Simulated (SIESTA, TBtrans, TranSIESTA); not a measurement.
# Transport through point contact of two Pd(111) tips, apexes (Pd and Pd) 2.79 Å apart as built, 3 x 3 cell (relaxed at zero bias, lead layers held), part 2 of 4

The experiment to be met: low-temperature conductance histograms of Rh, Pd, Ir and Pt show a single peak, centred between 1.5 and 2.5 G0, taken as a one-atom contact (Quantum properties of atomic-sized conductors (review, 2002), arXiv cond-mat/0208239). A study of how the conductance of point contact of two Pd(111) tips, apexes (Pd and Pd) 2.79 Å apart as built, 3 x 3 cell (relaxed at zero bias, lead layers held) changes with the level of theory. The current runs along the third cell vector; the first and last atoms are layers of the leads.

SIESTA 5.4.2, TBtrans 5.4.2 and TranSIESTA 5.4.2; PBE, numerical atomic orbitals (SZP), PseudoDojo norm-conserving files converted to PSML; other levels are named step by step (the session's first sound run).

So far. Step 2 (Relaxing the channel): The path lists 8 of the run's 9 geometries; the energy of the last one is missing from the table. From the first geometry to the last the energy changes by -0.259 eV. Step 3 (Bulk run of the lead): SIESTA lists orbital radii in bohr. The longest on the lead's atoms, 7.50 bohr, is 3.97 Å, so two such orbitals overlap up to 7.94 Å; the nearest atoms of layers two apart are 9.24 Å apart.

In doubt: a PseudoDojo file used here is known to give poor structures and forces, which bears on pressures, cells, forces and phonons.

### 4. Self-consistent junction, 0 V, case PBE, SZP, periodic

This step: PBE, numerical atomic orbitals (SZP), PseudoDojo norm-conserving files converted to PSML; periodic run of the junction (SIESTA 5.4.2).

System of this step: point contact of two Pd(111) tips, apexes (Pd and Pd) 2.79 Å apart as built, 3 x 3 cell as built, then relaxed. The cell holds 71 atoms: 71 Pd. Its edges and angles: a = 8.358 Å, b = 8.358 Å, c = 25.310 Å, α = 90.0°, β = 90.0°, γ = 60.0°. Regions: left electrode layer, 27 atoms (27 Pd); scattering region, 17 atoms (17 Pd); right electrode layer, 27 atoms (27 Pd). The structure's axis is c.

The junction runs as a periodic cell, and its Hamiltonian is saved for the transmission.

DEV.fdf reads:

```
SystemLabel DEV
NumberOfAtoms 71
NumberOfSpecies 1
%block ChemicalSpeciesLabel
  1 46 Pd
%endblock ChemicalSpeciesLabel
LatticeConstant 1.0 Ang
%block LatticeVectors
  8.358002 0.000000 0.000000
  4.179001 7.238242 0.000000
  0.000000 0.000000 25.310125
%endblock LatticeVectors
AtomicCoordinatesFormat Ang
%block AtomicCoordinatesAndAtomicSpecies
  0.000000 0.000000 1.137380 1
  1.393000 2.412747 1.137380 1
  2.786001 4.825495 1.137380 1
  2.786001 0.000000 1.137380 1
  4.179001 2.412747 1.137380 1
  5.572001 4.825495 1.137380 1
  5.572001 0.000000 1.137380 1
  6.965002 2.412747 1.137380 1
  8.358002 4.825495 1.137380 1
  1.393000 0.804249 3.412140 1
  2.786001 3.216997 3.412140 1
  4.179001 5.629744 3.412140 1
  4.179001 0.804249 3.412140 1
  5.572001 3.216997 3.412140 1
  6.965002 5.629744 3.412140 1
  6.965002 0.804249 3.412140 1
  8.358002 3.216997 3.412140 1
  9.751003 5.629744 3.412140 1
  2.786001 1.608498 5.686900 1
  4.179001 4.021246 5.686900 1
  5.572001 6.433993 5.686900 1
  5.572001 1.608498 5.686900 1
  6.965002 4.021246 5.686900 1
  8.358002 6.433993 5.686900 1
  8.358002 1.608498 5.686900 1
  9.751003 4.021246 5.686900 1
  11.144003 6.433993 5.686900 1
  5.571020 4.796874 7.849037 1
  4.203999 2.427180 7.848174 1
  6.939724 2.426208 7.849036 1
  5.571826 3.216896 10.008515 1
  5.572443 3.217252 13.026926 1
  5.571764 4.798334 15.181688 1
  4.204460 2.427446 15.182041 1
  6.941361 2.426123 15.181689 1
  2.786001 1.608498 17.348464 1
  4.179001 4.021246 17.348464 1
  5.572001 6.433993 17.348464 1
  5.572001 1.608498 17.348464 1
  6.965002 4.021246 17.348464 1
  8.358002 6.433993 17.348464 1
  8.358002 1.608498 17.348464 1
  9.751003 4.021246 17.348464 1
  11.144003 6.433993 17.348464 1
  0.000000 0.000000 19.623224 1
  1.393000 2.412747 19.623224 1
  2.786001 4.825495 19.623224 1
  2.786001 0.000000 19.623224 1
  4.179001 2.412747 19.623224 1
  5.572001 4.825495 19.623224 1
  5.572001 0.000000 19.623224 1
  6.965002 2.412747 19.623224 1
  8.358002 4.825495 19.623224 1
  1.393000 0.804249 21.897985 1
  2.786001 3.216997 21.897985 1
  4.179001 5.629744 21.897985 1
  4.179001 0.804249 21.897985 1
  5.572001 3.216997 21.897985 1
  6.965002 5.629744 21.897985 1
  6.965002 0.804249 21.897985 1
  8.358002 3.216997 21.897985 1
  9.751003 5.629744 21.897985 1
  2.786001 1.608498 24.172745 1
  4.179001 4.021246 24.172745 1
  5.572001 6.433993 24.172745 1
  5.572001 1.608498 24.172745 1
  6.965002 4.021246 24.172745 1
  8.358002 6.433993 24.172745 1
  8.358002 1.608498 24.172745 1
  9.751003 4.021246 24.172745 1
  11.144003 6.433993 24.172745 1
%endblock AtomicCoordinatesAndAtomicSpecies
XC.Functional GGA
XC.Authors PBE
PAO.BasisSize SZP
PAO.EnergyShift 0.01 Ry
PAO.SplitNorm 0.15
Mesh.Cutoff 300 Ry
ElectronicTemperature 300 K
Spin non-polarized
MaxSCFIterations 200
SCF.MustConverge true
SCF.DM.Tolerance 0.0001
SCF.H.Tolerance 0.001 eV
SCF.Mixer.Method Pulay
SCF.Mixer.Weight 0.05
SCF.Mixer.History 10
WriteMullikenPop 1
%block kgrid.MonkhorstPack
  4 0 0 0.0
  0 4 0 0.0
  0 0 2 0.0
%endblock kgrid.MonkhorstPack
%block TS.Elecs
  Left
  Right
%endblock TS.Elecs
%block TS.Elec.Left
  HS ELEC.TSHS
  chemical-potential Left
  semi-inf-direction -A3
  electrode-position 1
  bulk false
  Eta 0.0001 eV
  Out-of-core true
  tbt.Out-of-core false
%endblock TS.Elec.Left
%block TS.Elec.Right
  HS ELEC.TSHS
  chemical-potential Right
  semi-inf-direction +A3
  electrode-position end -1
  bulk false
  Eta 0.0001 eV
  Out-of-core true
  tbt.Out-of-core false
%endblock TS.Elec.Right
%block TS.ChemPots
  Left
  Right
%endblock TS.ChemPots
%block TS.ChemPot.Left
  mu V/2
  contour.eq
    begin
      C-Left
      T-Left
    end
%endblock TS.ChemPot.Left
%block TS.Contour.C-Left
  part circle
  from -110.0 eV + V/2 to -10 kT + V/2
  points 40
  method g-legendre
%endblock TS.Contour.C-Left
%block TS.Contour.T-Left
  part tail
  from prev to inf
  points 10
  method g-fermi
%endblock TS.Contour.T-Left
%block TS.ChemPot.Right
  mu -V/2
  contour.eq
    begin
      C-Right
      T-Right
    end
%endblock TS.ChemPot.Right
%block TS.Contour.C-Right
  part circle
  from -110.0 eV - V/2 to -10 kT - V/2
  points 40
  method g-legendre
%endblock TS.Contour.C-Right
%block TS.Contour.T-Right
  part tail
  from prev to inf
  points 10
  method g-fermi
%endblock TS.Contour.T-Right
TS.Elecs.Neglect.Principal true
TS.Contours.Eq.Pole 2.5 eV
%block TS.Contours.nEq
  neq
%endblock TS.Contours.nEq
%block TS.Contour.nEq.neq
  part line
  from -|V|/2 - 5 kT to |V|/2 + 5 kT
  delta 0.02 eV
  method mid-rule
%endblock TS.Contour.nEq.neq
SaveElectrostaticPotential true
DM.UseSaveDM true
SolutionMethod diagon
TS.HS.Save true
```

Launch:

```console
$ OMP_NUM_THREADS=1 mpirun -n 8 siesta DEV.fdf > periodic.scf0.out
```

The log of the run:

```text
[set-up: chosen lines alone; mixer, timer, moment and ruler lines and repeats of a warning are left out throughout]
                           *  WELCOME TO SIESTA  *
reinit: Reading from file DEV.fdf
reinit: System Label: DEV
Semicore shell(s) with  8 electrons included in the valence for Pd
# WARNING: This information might be incomplete!
siesta: System type = bulk
initatomlists: Number of atoms, orbitals, and projectors:     71   923  1278
redata: Spin configuration                          = none
redata: Mesh Cutoff                                 =   300.0000 Ry
redata: Max. number of SCF Iter                     =      200
Total number of electrons:  1278.000000
siesta: k-grid: Number of k-points = 23
Attempting to read DM from file... Failed...
InitMesh: MESH = 80 x 80 x 270 = 1728000
InitMesh: Mesh cutoff (required, used) =   300.000   314.515 Ry
[...]
iscf     Eharris(eV)        E_KS(eV)     FreeEng(eV)     dDmax    Ef(eV) dHmax(eV)
   scf:    1  -261096.460069  -261558.126091  -261558.528026  0.751385 -4.890472 27.707233
   scf:    2  -251439.907061  -258556.469138  -258556.624269  0.856744 -4.923477182.622048
   scf:    3  -261695.110428  -261617.833192  -261618.232973  0.849792 -5.038858 15.254420
   scf:    4  -261631.162040  -261628.239414  -261628.646322  0.019975 -5.046139  8.567072
   scf:    5  -261631.578250  -261630.103944  -261630.511961  0.007063 -5.049209  8.083461
   scf:    6  -261617.498799  -261639.087901  -261639.512405  0.185599 -5.220893  7.767874
   scf:    7  -261617.730586  -261630.912607  -261631.334686  0.071629 -5.402315 11.942057
   scf:    8  -261644.831363  -261639.090728  -261639.520029  0.071995 -5.443250  9.000975
   scf:    9  -261636.563161  -261649.201882  -261649.641985  0.159822 -5.655876  3.968014
   scf:   10  -261646.837162  -261648.294952  -261648.738682  0.018039 -5.740636  5.566168
   scf:   11  -261650.152765  -261652.213199  -261652.664287  0.073663 -5.758624  1.008359
   scf:   12  -261651.639516  -261652.291837  -261652.743683  0.021468 -5.759478  1.368970
   scf:   13  -261652.440742  -261652.371159  -261652.823686  0.002068 -5.755208  1.116890
   scf:   14  -261652.558297  -261652.520475  -261652.975631  0.011182 -5.750007  0.453549
   scf:   15  -261652.512569  -261652.527659  -261652.984873  0.007231 -5.743649  0.230241
   scf:   16  -261652.531908  -261652.532317  -261652.989751  0.002907 -5.744239  0.070249
   scf:   17  -261652.531695  -261652.532087  -261652.989908  0.000685 -5.743358  0.044856
   scf:   18  -261652.531946  -261652.532028  -261652.990275  0.000552 -5.742367  0.037690
   scf:   19  -261652.530521  -261652.531344  -261652.991006  0.001914 -5.739126  0.022037
   scf:   20  -261652.530437  -261652.530906  -261652.991128  0.000553 -5.738016  0.010551
   scf:   21  -261652.530391  -261652.530657  -261652.991162  0.000296 -5.737539  0.012449
   scf:   22  -261652.530490  -261652.530575  -261652.991173  0.000087 -5.737386  0.008535
   scf:   23  -261652.530407  -261652.530493  -261652.991188  0.000088 -5.737387  0.007319
   scf:   24  -261652.530228  -261652.530362  -261652.991202  0.000112 -5.737250  0.006385
   scf:   25  -261652.530342  -261652.530353  -261652.991205  0.000051 -5.737289  0.004775
   scf:   26  -261652.530236  -261652.530295  -261652.991206  0.000066 -5.737124  0.003756
   scf:   27  -261652.530290  -261652.530293  -261652.991208  0.000027 -5.737093  0.002042
   scf:   28  -261652.530261  -261652.530277  -261652.991209  0.000033 -5.736936  0.001146
   scf:   29  -261652.530254  -261652.530266  -261652.991210  0.000019 -5.736858  0.000952
SCF Convergence by DM+H criterion
max |DM_out - DM_in|         :     0.0000190553
max |H_out - H_in|      (eV) :     0.0009523139
SCF cycle converged after 29 iterations
[...]
siesta: E_KS(eV) =          -261652.5303
[...]
Max    0.359421    constrained
[...]
siesta: Final energy (eV):
siesta:  Band Struct. =  -42055.906048
siesta:       Kinetic =   87113.607264
siesta:       Hartree =  441756.921925
siesta:         Edftu =       0.000000
siesta:       Eso     =       0.000000
siesta:    Ext. field =       0.000000
siesta:         Exch. =  -38420.558132
siesta:         Corr. =   -2305.187728
siesta:     Bulk bias =       0.000000
siesta:   Exch.-corr. =  -40725.745860
siesta:  Ion-electron = -979060.056918
siesta:       Ion-ion =  229262.743324
siesta:       Ekinion =       0.000000
siesta: D3 dispersion =       0.000000
siesta:         Total = -261652.530266
siesta:         Fermi =      -5.736858
[...]
WARNING: BASIS_ENTHALPY and BASIS_HARRIS_ENTHALPY files are deprecated. They will be removed in future releases.
[...]
dhscf: Vacuum level (max, mean) =   -0.436481   -0.618942 eV
[...]
Job completed
Job completed
```

The job ended after 15 min (8 MPI ranks of Arm Neoverse N1, shared host; peak memory 2.2 GiB).

Numbers from this step:

- free energy: -261652.9912 eV
- Fermi energy: -5.737 eV
- orbitals: 923

This run is periodic; the leads' self-energies come in only at the next step. The largest force on an atom between the electrode layers is 0.47 eV/Å; atoms there that the relaxation held count too.

### 5. Transmission at zero bias, case PBE, SZP, periodic

This step: PBE, numerical atomic orbitals (SZP), PseudoDojo norm-conserving files converted to PSML; Hamiltonian of the periodic cell between leads' self-energies (TBtrans 5.4.2).

T(E) comes from the Green function of the saved Hamiltonian with both leads attached, energy by energy.

TBT.fdf reads:

```
TS.Voltage 0 eV
TBT.HS DEV.TSHS
%block TBT.k
  4 0 0 0.0
  0 4 0 0.0
  0 0 1 0.0
%endblock TBT.k
%block TBT.Contour.line
  from -1.02 eV to 1.02 eV
  delta 0.04 eV
  method mid-rule
%endblock TBT.Contour.line
TBT.T.Bulk true
TBT.DOS.Gf true
TBT.T.Eig 5
TBT.Elecs.Eta 0.0001 eV
%include DEV.fdf
```

Launch:

```console
$ OMP_NUM_THREADS=1 mpirun -n 8 tbtrans TBT.fdf > periodic.tbt0.out
```

The log of the run:

```text
[set-up: chosen lines alone; mixer, timer, moment and ruler lines and repeats of a warning are left out throughout]
                           *  WELCOME TO TBtrans  *
reinit: Reading from file TBT.fdf
reinit: System Label: DEV
tbt: Number of transport k-points = 10
tbt: Electronic temperature (reference)             =  300.0000 K
tbt: No applied bias
tbt:           >> Electrodes <<
tbt: >> Left
tbt:   Chemical shift                               =    0.000000 eV
tbt:   Electronic temperature                       =  300.000000 K
tbt:   Electrode self-energy imaginary Eta          =  0.1000E-03 eV
tbt: >> Right
tbt:   Chemical shift                               =    0.000000 eV
tbt:   Electronic temperature                       =  300.000000 K
tbt:   Electrode self-energy imaginary Eta          =  0.1000E-03 eV
ts:              >> TBtrans contour <<
 Left principal cell is perfect!
 Right principal cell is perfect!
Region (17): [A]-device
  [ 28 -- 44 ]
  [ 1 -- 27 ]
  [ 28 -- 32 ]
  [ 45 -- 71 ]
  [ 32 -- 44 ]
Region (2): [TRI] device region
tbt: [memory] sum of electrode and sparse: 33.677 MB
tbt: Estimated file size of DEV.TBT.nc: 1.822 MB
[...]
Currents (ensure entire Fermi function window):
Left -> Right, V [V] / I [A]:  0.00000     V /  0.00000     A
Left -> Right, V [V] / P [W]:  0.00000     V /  0.00000     W
```

The job ended after 8 min (8 MPI ranks; peak memory 0.85 GiB).

This step gave:

| Item | Value |
| --- | --- |
| transmission at the Fermi level | 1.891 |
| open channels of the lead | 12.04 |
| conductance | 1.724 G₀ |

One spin. The transmission by energy, zero at the Fermi level:

| energy (eV) | transmission |
| --- | --- |
| -1.000 | 1.25 |
| -0.960 | 1.20 |
| -0.880 | 1.23 |
| -0.840 | 1.14 |
| -0.800 | 1.15 |
| -0.720 | 1.79 |
| -0.680 | 2.35 |
| -0.640 | 2.42 |
| -0.560 | 2.23 |
| -0.520 | 1.69 |
| -0.440 | 1.06 |
| -0.400 | 0.958 |
| -0.360 | 0.949 |
| -0.280 | 1.51 |
| -0.240 | 1.90 |
| -0.200 | 1.90 |
| -0.120 | 1.91 |
| -0.080 | 2.06 |
| -0.040 | 1.80 |
| 0.000 | 1.89 |
| 0.040 | 1.52 |
| 0.080 | 1.22 |
| 0.120 | 0.994 |
| 0.200 | 0.775 |
| 0.240 | 0.770 |
| 0.280 | 0.777 |
| 0.360 | 0.775 |
| 0.400 | 0.773 |
| 0.440 | 0.772 |
| 0.520 | 0.767 |
| 0.560 | 0.765 |
| 0.640 | 0.761 |
| 0.680 | 0.761 |
| 0.720 | 0.773 |
| 0.800 | 0.790 |
| 0.840 | 0.797 |
| 0.880 | 0.804 |
| 0.960 | 0.825 |
| 1.000 | 0.844 |

At the mean Fermi level; k in fractions of b1, b2. Transmission by k:

| k1 | k2 | weight | t |
| --- | --- | --- | --- |
| -0.25 | 8.74e-18 | 0.125 | 2.074 |
| 0 | 0 | 0.0625 | 1.677 |
| 0.5 | -1.75e-17 | 0.0625 | 1.622 |
| -0.25 | 0.25 | 0.125 | 1.876 |
| 0 | 0.25 | 0.125 | 2.074 |
| 0.25 | 0.25 | 0.125 | 2.078 |
| 0.5 | 0.25 | 0.125 | 1.878 |
| -0.25 | 0.5 | 0.125 | 1.878 |
| 0 | 0.5 | 0.0625 | 1.622 |
| 0.5 | 0.5 | 0.0625 | 1.625 |

One spin. Table of open channels of the lead by energy, zero at the Fermi level:

| energy (eV) | open channels of the lead |
| --- | --- |
| -1.000 | 16.9 |
| -0.960 | 17.2 |
| -0.880 | 16.0 |
| -0.840 | 15.4 |
| -0.800 | 15.4 |
| -0.720 | 16.9 |
| -0.680 | 19.5 |
| -0.640 | 18.4 |
| -0.560 | 16.5 |
| -0.520 | 15.7 |
| -0.440 | 15.4 |
| -0.400 | 15.7 |
| -0.360 | 16.5 |
| -0.280 | 16.5 |
| -0.240 | 18.0 |
| -0.200 | 19.1 |
| -0.120 | 19.5 |
| -0.080 | 16.1 |
| -0.040 | 15.7 |
| 0.000 | 12.0 |
| 0.040 | 10.5 |
| 0.080 | 9.80 |
| 0.120 | 8.67 |
| 0.200 | 6.06 |
| 0.240 | 6.05 |
| 0.280 | 3.81 |
| 0.360 | 3.81 |
| 0.400 | 3.81 |
| 0.440 | 3.81 |
| 0.520 | 3.81 |
| 0.560 | 3.81 |
| 0.640 | 4.19 |
| 0.680 | 4.19 |
| 0.720 | 4.94 |
| 0.800 | 4.94 |
| 0.840 | 4.94 |
| 0.880 | 4.94 |
| 0.960 | 5.68 |
| 1.000 | 5.68 |

Table of eigenchannel transmission by energy, zero at the Fermi level:

| energy (eV) | channel 1 | channel 2 | channel 3 | channel 4 | channel 5 |
| --- | --- | --- | --- | --- | --- |
| -1.000 | 0.805 | 0.244 | 0.190 | 0.00578 | 0.00431 |
| -0.920 | 0.824 | 0.235 | 0.128 | 0.00879 | 0.00610 |
| -0.800 | 0.704 | 0.272 | 0.149 | 0.0138 | 0.00780 |
| -0.720 | 0.777 | 0.574 | 0.400 | 0.0263 | 0.00996 |
| -0.600 | 0.934 | 0.802 | 0.549 | 0.0510 | 0.0185 |
| -0.520 | 0.910 | 0.424 | 0.277 | 0.0496 | 0.0226 |
| -0.400 | 0.424 | 0.258 | 0.200 | 0.0673 | 0.00557 |
| -0.320 | 0.534 | 0.347 | 0.188 | 0.0735 | 0.00308 |
| -0.200 | 0.880 | 0.735 | 0.252 | 0.0261 | 0.00160 |
| -0.120 | 0.895 | 0.728 | 0.273 | 0.0145 | 0.00194 |
| 0.000 | 0.915 | 0.640 | 0.333 | 0.00214 | 9.2e-4 |
| 0.120 | 0.678 | 0.253 | 0.0627 | 1.9e-4 | 5.1e-5 |
| 0.200 | 0.725 | 0.0300 | 0.0204 | 7.3e-5 | 9.4e-6 |
| 0.320 | 0.770 | 0.00345 | 0.00212 | 3.9e-5 | 9.2e-7 |
| 0.400 | 0.771 | 0.00177 | 7.8e-4 | 3.0e-5 | 5.4e-7 |
| 0.480 | 0.768 | 0.00121 | 3.9e-4 | 2.4e-5 | 3.1e-7 |
| 0.600 | 0.761 | 9.3e-4 | 2.5e-4 | 1.7e-5 | 1.3e-7 |
| 0.720 | 0.771 | 0.00115 | 3.4e-4 | 1.5e-5 | 1.6e-7 |
| 0.800 | 0.788 | 0.00128 | 4.7e-4 | 1.3e-5 | 1.8e-7 |
| 0.880 | 0.802 | 0.00139 | 6.0e-4 | 1.1e-5 | 1.8e-7 |
| 1.000 | 0.842 | 0.00165 | 8.8e-4 | 9.6e-6 | 1.8e-7 |

The conductance is 1.72 G0. The largest eigenchannels at the Fermi level pass 0.91, 0.64 and 0.33 (means over the transverse mesh). By hand: With G0 = 2e²/h = 77.48 µS, G = 1.72 × 77.48 µS = 134 µS, a resistance of 7.49 kΩ a cell.

### 6. Self-consistent junction, 0 V, case basis SZ

This step: PBE, numerical atomic orbitals (SZ), PseudoDojo norm-conserving files converted to PSML; periodic run of the junction (SIESTA 5.4.2).

Changed here: basis SZ. A smaller basis is cheaper as a rule and a larger one more complete; the conductance shows what that is worth. The electrode was run again at this level first.

DEV.fdf: that of step 4 with these lines changed.

```diff
@@ -88,3 +88,3 @@
 XC.Authors PBE
-PAO.BasisSize SZP
+PAO.BasisSize SZ
 PAO.EnergyShift 0.01 Ry
```

Launch:

```console
$ OMP_NUM_THREADS=1 mpirun -n 8 siesta DEV.fdf > sz.scf0.out
```

The log of the run:

```text
[...]
initatomlists: Number of atoms, orbitals, and projectors:     71   710  1278
siesta: k-grid: Number of k-points = 23
Attempting to read DM from file... Failed...
InitMesh: MESH = 80 x 80 x 270 = 1728000
[...]
iscf     Eharris(eV)        E_KS(eV)     FreeEng(eV)     dDmax    Ef(eV) dHmax(eV)
[...]
scf:   26  -261572.113515  -261572.113528  -261572.571598  0.000146 -4.547423  0.001808
   scf:   27  -261572.113544  -261572.113536  -261572.571598  0.000034 -4.547513  0.002785
   scf:   28  -261572.113526  -261572.113531  -261572.571598  0.000033 -4.547484  0.001231
   scf:   29  -261572.113538  -261572.113535  -261572.571598  0.000042 -4.547475  0.000955
[...]
SCF Convergence by DM+H criterion
max |DM_out - DM_in|         :     0.0000416557
max |H_out - H_in|      (eV) :     0.0009545504
SCF cycle converged after 29 iterations
siesta:         Total = -261572.113535
siesta:         Fermi =      -4.547475
dhscf: Vacuum level (max, mean) =   -0.459768   -0.516859 eV
Job completed
```

It took 7.9 min on 8 MPI ranks; peak memory 1.8 GiB.

### 7. T(E) at 0 V, case basis SZ

This step: PBE, numerical atomic orbitals (SZ), PseudoDojo norm-conserving files converted to PSML; Hamiltonian of the periodic cell between leads' self-energies (TBtrans 5.4.2).

TBT.fdf is that of step 5.

Launch:

```console
$ OMP_NUM_THREADS=1 mpirun -n 8 tbtrans TBT.fdf > sz.tbt0.out
```

The log of the run:

```text
[set-up: chosen lines alone; mixer, timer, moment and ruler lines and repeats of a warning are left out throughout]
                           *  WELCOME TO TBtrans  *
reinit: Reading from file TBT.fdf
reinit: System Label: DEV
tbt: Number of transport k-points = 10
tbt: Electronic temperature (reference)             =  300.0000 K
tbt: No applied bias
tbt:           >> Electrodes <<
tbt: >> Left
tbt:   Chemical shift                               =    0.000000 eV
tbt:   Electronic temperature                       =  300.000000 K
[...]
tbt:   Electronic temperature                       =  300.000000 K
tbt:   Electrode self-energy imaginary Eta          =  0.1000E-03 eV
ts:              >> TBtrans contour <<
 Left principal cell is perfect!
 Right principal cell is perfect!
Region (17): [A]-device
  [ 28 -- 44 ]
  [ 1 -- 27 ]
  [ 28 -- 32 ]
  [ 45 -- 71 ]
  [ 32 -- 44 ]
Region (2): [TRI] device region
tbt: [memory] sum of electrode and sparse: 16.295 MB
tbt: Estimated file size of DEV.TBT.nc: 1.406 MB
[...]
Currents (ensure entire Fermi function window):
Left -> Right, V [V] / I [A]:  0.00000     V /  0.00000     A
Left -> Right, V [V] / P [W]:  0.00000     V /  0.00000     W
```

It took 3.7 min on 8 MPI ranks; peak memory 0.57 GiB.

One spin. Table of transmission by energy, zero at the Fermi level:

| energy (eV) | transmission |
| --- | --- |
| -1.000 | 1.35 |
| -0.960 | 1.26 |
| -0.880 | 1.22 |
| -0.840 | 1.08 |
| -0.800 | 1.15 |
| -0.720 | 1.70 |
| -0.680 | 2.32 |
| -0.640 | 2.46 |
| -0.600 | 2.59 |
| -0.560 | 2.25 |
| -0.520 | 1.71 |
| -0.440 | 0.961 |
| -0.400 | 0.893 |
| -0.360 | 0.965 |
| -0.320 | 1.07 |
| -0.280 | 0.911 |
| -0.240 | 1.11 |
| -0.200 | 1.24 |
| -0.120 | 1.94 |
| -0.080 | 2.19 |
| -0.040 | 2.23 |
| 0.000 | 1.99 |
| 0.040 | 1.90 |
| 0.080 | 1.39 |
| 0.120 | 1.11 |
| 0.200 | 0.840 |
| 0.240 | 0.820 |
| 0.280 | 0.813 |
| 0.360 | 0.794 |
| 0.400 | 0.781 |
| 0.440 | 0.769 |
| 0.520 | 0.750 |
| 0.560 | 0.741 |
| 0.640 | 0.729 |
| 0.680 | 0.724 |
| 0.720 | 0.720 |
| 0.800 | 0.714 |
| 0.840 | 0.711 |
| 0.880 | 0.728 |
| 0.960 | 0.769 |
| 1.000 | 0.783 |

The conductance is 1.97 G0, 14 % over that of the case PBE, SZP, periodic. The largest eigenchannels at the Fermi level pass 0.88, 0.71 and 0.40 (means over the transverse mesh).

(Continued in part 3 of 4.)

[Logs are printed without paths, hosts, clocks, repeated set-up lines and the standing remarks that a program may print on its own settings, such as how far it seeks lower states.]

[Hosts, paths, dates, database ids (printed as entryN), source tags and the programs' standing remarks are cut or masked in the printed files.]

[The hand estimate by Mott's formula is printed only where it lies within 25 % of the full integral.]
